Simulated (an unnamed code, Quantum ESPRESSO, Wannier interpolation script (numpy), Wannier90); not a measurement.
# VAu4: cost and accuracy of the Hall conductivities, part 2 of 3

Aim: repeat the whole chain for VAu4 with tighter settings, and see what each step buys.

unnamed code; PBE, plane waves, spinors with spin–orbit coupling; Wannier interpolation.

So far. Step 5 (Self-consistent run, the unnamed code): The run ends ferromagnetic, in the typed pattern. Step 5 (Self-consistent run, the unnamed code): Against the run before, the free energy moves by -84 meV an atom.

### Step 7. Interpolation on dense meshes

Level of this step: Wannier interpolation of PBE plane-wave DFT on spinors with spin-orbit coupling, norm-conserving fully relativistic potentials; rigid bands, intrinsic parts; majority spin along the axis (Wannier interpolation script (numpy)).

The script again builds its own model from the overlaps and sums it.

File berry.in:

```
seed = w
model = projections
fermi_energy = 19.49346
temperature = 300
threads = 8
electrons = 49
moments = -0.000 -0.000 1.698  -0.000 -0.000 0.001  -0.000 -0.000 0.001  -0.000 -0.000 0.001  0.000 -0.000 0.001
meshes = 16 16 16  36 36 36  56 56 56
reduce_mesh = true
outer_window = 9.74 57.07
frozen_window = 9.74 22.49
subspace_iterations = 15
spread_steps = 150
start = atomic
broadening = 0.1
plane = -0.5 -0.5 -0.0  1 0 0  0 1 0
plane_points = 61
node_window = 0.2
node_mesh = 10
tight_binding_limit = true
bands_file = bands.tsv
path = 0 0 0  -0.5 0.5 -0  -0.5 0.5 0.5  0 0 0  -0.34636786 -0.34636786 0.34636786  -0.65363214 0.34636786 0.65363214
check_window = 1.5
```

On the command line:

```console
> python berry.py berry.in
```

Numbers of over 12 decimals in the logs are rounded to 6 here.

What it wrote:

```text
Wannier interpolation of Berry-phase quantities

 bands 214, functions 90, k-points 64 (4 4 4), neighbours 12
 states in the outer window: 167 to 173; frozen: 56 to 60
 subspace: Omega_I = 70.7814 A^2 after 15 iterations; least singular value of the projections 7.31e-02; spread descent 150 steps; share on the trial orbitals 0.9887
 total spread 90.5901 A^2
   n      centre (A)                     spread (A^2)
   1   -0.1821   -0.6628   -0.0533     1.1007
   2   -0.6952    0.2104   -0.0547     1.1982
   3    0.0088   -0.0165   -0.5966     1.2071
   4   -0.0185   -0.0194   -0.6247     1.2540
   5    0.6482   -0.1923   -0.0448     1.0759
   6    0.7054   -0.2085   -0.0668     1.1700
[...]
sums are averaged over 8 operations of the point group (0 with time reversal)
 Fermi level of the model for 49 electrons at 300 K: 19.5010 eV (+8 meV from the typed one)

 bands on the path within 1.5 eV of the Fermi level: miss against the run's own, r.m.s. 5.8 meV, largest 47 meV (1392 levels)
 model ready after 303 s

 anomalous Hall conductivity at the Fermi level (S/cm)
   mesh            T = 0: yz          zx          xy    |  T: yz          zx          xy       seconds   points summed
   16   16   16          0.0         0.0     -1236.7  |         0.0         0.0     -1155.1      20.5      4096
   36   36   36          0.0         0.0     -1170.8  |         0.0         0.0     -1147.0      34.6      6720
   56   56   56          0.0         0.0     -1251.2  |         0.0         0.0     -1182.7     109.2     24064
 mesh 16 16 16: spin Hall z:xy x:yz y:zx     455.6     647.1     708.8; orbital     624.7     264.8     940.5; Nernst   0.000   0.000   0.830
 mesh 36 36 36: spin Hall z:xy x:yz y:zx     452.8     642.5     709.3; orbital     619.6     181.7     949.5; Nernst   0.000   0.000   1.115
 mesh 56 56 56: spin Hall z:xy x:yz y:zx     450.8     648.3     716.1; orbital     621.2     192.8     951.5; Nernst   0.000   0.000   0.829
 without the off-diagonal position elements, mesh 36 36 36, at T:         0.0         0.0     -1149.3
 largest part removed by the averaging on the shifted mesh 16 16 16 (noise of model and mesh): ahc 25, shc 128, ohc 136

 at the Fermi level, T = 300 K: states below 49.000, density of states 4.060 /eV a cell
 anomalous Nernst conductivity yz zx xy (A/(m K)):     0.000     0.000     0.829
 plasma energies xx yy zz (eV):    2.908    2.908    3.176
 spin moment of the model (muB):    0.000    0.000    1.978
 orbital moment about the atoms (muB):   0.0000   0.0000   0.0786
 spin Hall conductivity ((hbar/e) S/cm); rows current, columns field
   x         0.0        0.0      335.4
             0.0        0.0      648.3
          -110.1     -716.1        0.0
   y         0.0        0.0     -648.3
             0.0        0.0      335.4
           716.1     -110.1        0.0
   z       -53.5      450.8        0.0
          -450.8      -53.5        0.0
             0.0        0.0      -43.2
 orbital (atom-centred) Hall conductivity ((hbar/e) S/cm); rows current, columns field
   x         0.0        0.0      307.5
             0.0        0.0      192.8
           173.2     -951.5        0.0
   y         0.0        0.0     -192.8
             0.0        0.0      307.5
           951.5      173.2        0.0
   z      -247.2      621.2        0.0
          -621.2     -247.2        0.0
             0.0        0.0     -686.1
[...]
curvature map on 61 x 61 points: largest |Omega| x y z (A^2)      709.4      279.1       93.5

 touching points of neighbouring bands within 0.2 eV: 40 found (64 s; the search isn't exhaustive)
    k (fractional)              lower band  E-EF (eV)  Chern number
  -0.3784   0.4881   0.0306       49       0.189       -1
   0.4032  -0.4028  -0.4066       49      -0.044 line or unresolved
  -0.4485   0.4491   0.3879       49      -0.040 line or unresolved
  -0.2592   0.2589   0.2491       48      -0.130 line or unresolved
   0.1012  -0.1009   0.4983       48       0.076 line or unresolved
   0.4252   0.4202   0.0797       49       0.175 line or unresolved
   0.2226   0.2231   0.2788       50       0.170       +1
  -0.2645  -0.2019  -0.3698       50       0.152 line or unresolved
  -0.0771  -0.0765  -0.4241       49       0.175 line or unresolved
   0.0756   0.0769   0.4238       49       0.177 line or unresolved
  -0.2763  -0.2779  -0.2232       50       0.171       +1
   0.0222  -0.1382   0.4932       49       0.186       +1
  -0.3716   0.3714  -0.0715       48      -0.042 line or unresolved
   0.4431  -0.2389   0.3539       50       0.105       +1
  -0.3234  -0.3232   0.3231       50       0.045       +1
  -0.3800  -0.2525  -0.1183       50       0.151       -1
   0.2516   0.1133   0.3819       50       0.152       -1
  -0.0291   0.1376  -0.4901       49       0.190       -1
   0.2579  -0.2580  -0.2478       48      -0.129 line or unresolved
  -0.4224  -0.4221  -0.0775       49       0.175 line or unresolved
  -0.1094   0.3999   0.0530       49      -0.153       +1
   0.3849   0.2511   0.1149       50       0.152       +1
  -0.4585  -0.3461   0.4674       51       0.112       -1
  -0.1952  -0.4890  -0.1011       50       0.157       +1
  -0.1023   0.1025   0.4351       48      -0.028 line or unresolved
   0.3760  -0.4888  -0.0282       49       0.187       +1
  -0.3467  -0.3460  -0.1557       50       0.160 line or unresolved
  -0.2456   0.2457  -0.2557       48      -0.126 line or unresolved
  -0.1180  -0.2497  -0.2492       50       0.152       +1
   0.2518   0.3808   0.2496       50       0.152       +1
   0.3558   0.4420  -0.2417       50       0.101       -1
   0.3382   0.4687  -0.4565       51       0.110       +1
  -0.4403   0.2320  -0.3487       50       0.105       -1
  -0.0975  -0.2190  -0.4866       50       0.156       -1
   0.2460  -0.2460   0.2560       48      -0.126 line or unresolved
   0.2173   0.0993   0.1913       50       0.158       +1
   0.4856   0.1977   0.2190       50       0.154       -1
  -0.4901  -0.4130   0.1432       49       0.064       -1
  -0.4792   0.4753   0.0894       48       0.153 line or unresolved
   0.4913   0.4109  -0.1423       49       0.063       +1

 done after 606 s
```

It took 10 min on 8 threads of Arm Neoverse V2, shared host; peak memory 2.5 GiB; 29 min of CPU time.

The model follows the run's bands within 1.5 eV of the Fermi energy to 5.8 meV r.m.s. and 47 meV at worst, inside the 50 and 400 meV that were set as limits.

On the meshes from coarse to fine the Hall conductivity along the spin axis at 300 K reads -1155, -1147 and -1183 S/cm. The last step changes it by about 3 %.

On the meshes from coarse to fine the spin Hall component z:xy at 300 K reads 456, 453 and 451 (hbar/e) S/cm. The last step changes it by under 1 %, so at the Fermi energy the sum has settled for this model.

### Step 8. The state with spin–orbit coupling, the unnamed code

The chain is run anew with the cutoff, the self-consistent mesh, the Wannier mesh and the top of the frozen window raised together, so their effects aren't told apart.

Starting order: parallel moments, majority spin along (0.00, 0.00, 1.00).

File input.yaml:

```yaml
crystal:
  lattice:
    - [-3.2455251747, 3.2455251747, 2.01502802]
    - [3.2455251747, -3.2455251747, 2.01502802]
    - [3.2455251747, 3.2455251747, -2.01502802]
  atoms:
    - { symbol: V, position: [0.0, 0.0, 0.0], spin: 1.5, spin_axis: [0.0, 0.0, 1.0] }
    - { symbol: Au, position: [0.60341642, 0.20474355, 0.80815997] }
    - { symbol: Au, position: [0.39658358, 0.79525645, 0.19184003] }
    - { symbol: Au, position: [0.20474355, 0.39658358, 0.60132713] }
    - { symbol: Au, position: [0.79525645, 0.60341642, 0.39867287] }
kpoints:
  mp_grid: { grid: [8, 8, 8] }
  band_path:
    path:
      - [0.0, 0.0, 0.0]
      - [-0.5, 0.5, 0.0]
      - [-0.5, 0.5, 0.5]
      - [0.0, 0.0, 0.0]
      - [-0.3463678619, -0.3463678619, 0.3463678619]
      - [-0.6536321381, 0.3463678619, 0.6536321381]
    npoints: 15
scf:
  occupations: { method: fermi_dirac, width: 0.05 }
  n_extra_bands: 43
  max_iter: 120
  lower_state_search: "off"
hamiltonian:
  xc: pbe
  pseudopotentials: { kind: nc_fr }
magnetization:
  noncollinear: true
  spin_orbit: true
basis:
  ecutwfc: 1140.0
output:
  write_bands: true
  eigenvalues: true
checkpoint:
  write: ck
```

On the command line:

```console
> dft run input.yaml --threads 8 --pin off --max-ram 16384MiB --backend cpu --events-out ev --progress --plain --runs-dir out
```

What it wrote:

```text
[...]
Crystal: 5 atoms, lattice volume = 84.901 Å³
Basis set: ecut = 1140 eV, 7395 PW (Γ)
Bands: 132, of which v1, the nominal top of the filled ones, is band 89 counted from 1 (88 counted from 0)
Symmetry: 8 space group operations
[...]
k-points: 78 of 512
Projection manifold: j_resolved (fully-relativistic pseudo-atomic orbitals)
[...]
k-point 0: bands = [... 85 lower, 18.9534, 19.5138, 19.5693, 20.1388, 20.8629, 20.9426, 21.0460, 21.1131, ... 39 higher]
  k-point 1: bands = [... 85 lower, 18.9531, 19.4938, 19.5819, 19.7829, 20.3763, 20.8386, 20.9433, 20.9852, ... 39 higher]
  k-point 2: bands = [... 85 lower, 18.9644, 19.3583, 19.5011, 19.7121, 19.7389, 20.7016, 20.8119, 21.0792, ... 39 higher]
  k-point 77: bands = [... 85 lower, 17.7709, 17.8440, 17.8540, 19.4805, 19.7175, 19.7294, 19.8210, 19.9458, ... 39 higher]
[key lines of the parts left out:]
SCF converged after 16 iterations
Magnetization: |M| = 1.9890 μB,  M = (+0.0000, +0.0000, +1.9890) μB
Free energy (F): -18085.410763 eV
Fermi energy:    19.494124 eV
```

Wall time 8.3 min (8 threads); peak memory 7.2 GiB.

Read from the output:

| Item | Value |
| --- | --- |
| Fermi energy | 19.49 eV |
| magnetization | 1.989 μB |

The run ends ferromagnetic, in the typed pattern.

Against the run before, the free energy moves by -15 meV an atom.

### Step 9. Wannier functions

The Wannier step is made anew for this run.

Trial orbitals: V 4s, V 4p, V 3d, Au 6s, Au 6p and Au 5d (90 spinor functions). The windows are counted from the Fermi energy of the run before: outer to 37.7 eV above it, frozen to 4.0 eV.

input.yaml, the sections that differ from step 8:

```yaml
kpoints:
  mp_grid: { grid: [8, 8, 8] }
checkpoint:
  read: ck
  post_process_only: true
output:
  wannier:
    kmesh: [5, 5, 5]
    projections:
      - { species: V, l: s, shell: 4 }
      - { species: V, l: p, shell: 4 }
      - { species: V, l: d, shell: 3 }
      - { species: Au, l: s, shell: 6 }
      - { species: Au, l: p, shell: 6 }
      - { species: Au, l: d, shell: 5 }
    seedname: w
    disentanglement:
      window: [9.74, 57.15]
      frozen_window: [9.74, 23.49]
      conv_tol: 1.0e-07
      mix: 1.0
    minimise: true
    stability_check: false
    conv_tol: 1.0e-05
    max_iter: 1500
    write_tb: true
    ahc: { kmesh: [15, 15, 15], sigma_tolerance_s_per_cm: 10.0 }
# crystal, scf, hamiltonian, magnetization, basis: as in step 8
```

What it wrote:

```text
[...]
V: the file doesn't list 4p, so it is added from the neutral free atom
Au: the file doesn't list 6p, so it is added from the neutral free atom
[...]
Crystal: 5 atoms, lattice volume = 84.901 Å³
Basis set: ecut = 1140 eV, 7395 PW (Γ)
Bands: 132, of which v1, the nominal top of the filled ones, is band 89 counted from 1 (88 counted from 0)
Symmetry: 8 space group operations
[...]
k-point 0: bands = [... 85 lower, 18.9534, 19.5138, 19.5693, 20.1388, 20.8629, 20.9426, 21.0460, 21.1131, ... 39 higher]
  k-point 1: bands = [... 85 lower, 18.9531, 19.4938, 19.5819, 19.7829, 20.3763, 20.8386, 20.9433, 20.9852, ... 39 higher]
  k-point 2: bands = [... 85 lower, 18.9644, 19.3583, 19.5011, 19.7121, 19.7389, 20.7016, 20.8119, 21.0792, ... 39 higher]
  k-point 77: bands = [... 85 lower, 17.7709, 17.8440, 17.8540, 19.4805, 19.7175, 19.7294, 19.8210, 19.9458, ... 39 higher]
[...]
[key lines of the parts left out:]
Magnetization: |M| = 1.9890 μB,  M = (+0.0000, -0.0000, +1.9890) μB
Free energy (F): -18085.410763 eV
Fermi energy:    19.494124 eV
```

Elapsed: 25 min, on 8 threads; peak memory 13 GiB; 2.9 h of CPU time.

Numbers from this step:

| Property | Result |
| --- | --- |
| gauge-invariant spread | 72.58 Å² |
| total spread | 90.95 Å² |
| line searches of the spread | 830 |
| subspace iterations | 143 |

The run warns that some states missed the solver's threshold; the test on the path below shows whether that reached the model.

(Continued in part 3 of 3.)

[Logs and program files are shortened in this print: banners, set-up blocks, solver, clock and traceback lines can be left out without a mark of their own.]

[Logs are printed without paths, hosts, clocks, repeated set-up lines and the standing remarks that a program may print on its own settings, such as how far it seeks lower states.]

[Hosts, paths, dates, database ids (printed as entryN), source tags and the programs' standing remarks are cut or masked in the printed files.]

[Where a cell is said to come from a database of computed structures, the database is the Materials Project.]

[Lattice constants of own cells that a recipe calls measured were typed without a cited source.]

[This study's Quantum ESPRESSO runs used version 7.5.]
